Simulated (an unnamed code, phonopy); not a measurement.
# Au (Gold): pressure against volume, fitted and tested on a withheld row

The database entry behind the starting cell differs from later determinations by our own check (0.1 to 0.3 % short, probably kX units), so it need not match the best structure at ambient conditions.

System: Au (Gold), 1 Au in the cell, space group Fm-3m. From the study “Au (Gold, Fm-3m): phonons against volume”.

Method: DFT PBEsol, scalar-relativistic, plane waves, PAW (unnamed code). Settings shared by all rows: cutoff 420 eV.

Results; the value marked ? is withheld:

```csv
volume (Å³/atom),pressure (GPa)
16.512,5.79
16.767,2.75
17.023,0.00
17.278,-2.49
17.533,?
17.874,-7.40
```

**Question.** Fit the rows given and predict the pressure at volume = 17.533 Å³/atom.

**Law.** The bulk modulus is B = −dP/d ln V, and it changes with volume, so the pressure is fitted as a parabola in u = ln(V/17.278). In symbols, P = c0 + c1 u + c2 u², with pressure in GPa.

**Fit.** Least squares on 5 rows gives c0 = -2.4978, c1 = -160.801 and c2 = 481.026.

```csv
volume (Å³/atom),u,computed,fit,computed − fit
16.512,-0.045347,5.79,5.783,0.007
16.767,-0.030021,2.75,2.763,-0.013
17.023,-0.014869,0.00,-0.001,0.001
17.278,0,-2.49,-2.498,0.008
17.874,0.033913,-7.40,-7.398,-0.002
```

At V = 17.278, where u = 0, the slope gives B = −dP/d ln V = 161 GPa. The fit crosses zero pressure at u = -0.0149, V = 17.02 Å³/atom.

**Prediction.** At volume = 17.533 Å³/atom, u = 0.014651, so the law predicts -4.750 GPa. The computed value is -4.74 GPa, 0.010 above the prediction (0.2 % of it). The row lies between fitted rows, so this is an interpolation. The miss is 1.4 times the rms residual of the fit, 0.008.

Measured cost of this study's runs, whether or not they are used above (unnamed code, PBEsol, Au, 1 atom, cutoff 420 eV), all on 4 threads of Intel Xeon Platinum 8259CL at 2.50GHz (Skylake/Cascade Lake), shared host:

| run | k-mesh | q-mesh | runs | wall time |
| --- | --- | --- | --- | --- |
| SCF | 8×8×8 | – | 1 | 0.52 s |
| cell relaxation | 18×18×18 | – | 1 | 4.3 s |
| cell relaxation | 20×20×20 | – | 1 | 4.1 s |
| DFPT phonons | 20×20×20 | 4×4×4 | 6 | 3 to 3.4 min each |
| SCF | 20×20×20 | – | 5 | 1.1 to 1.4 s each |

[Logs are printed without paths, hosts, clocks, repeated set-up lines and the standing remarks that a program may print on its own settings, such as how far it seeks lower states.]

[Hosts, paths, dates, database ids (printed as entryN), source tags and the programs' standing remarks are cut or masked in the printed files.]

[A step with changed settings may run another functional than the one named; its input shows which.]
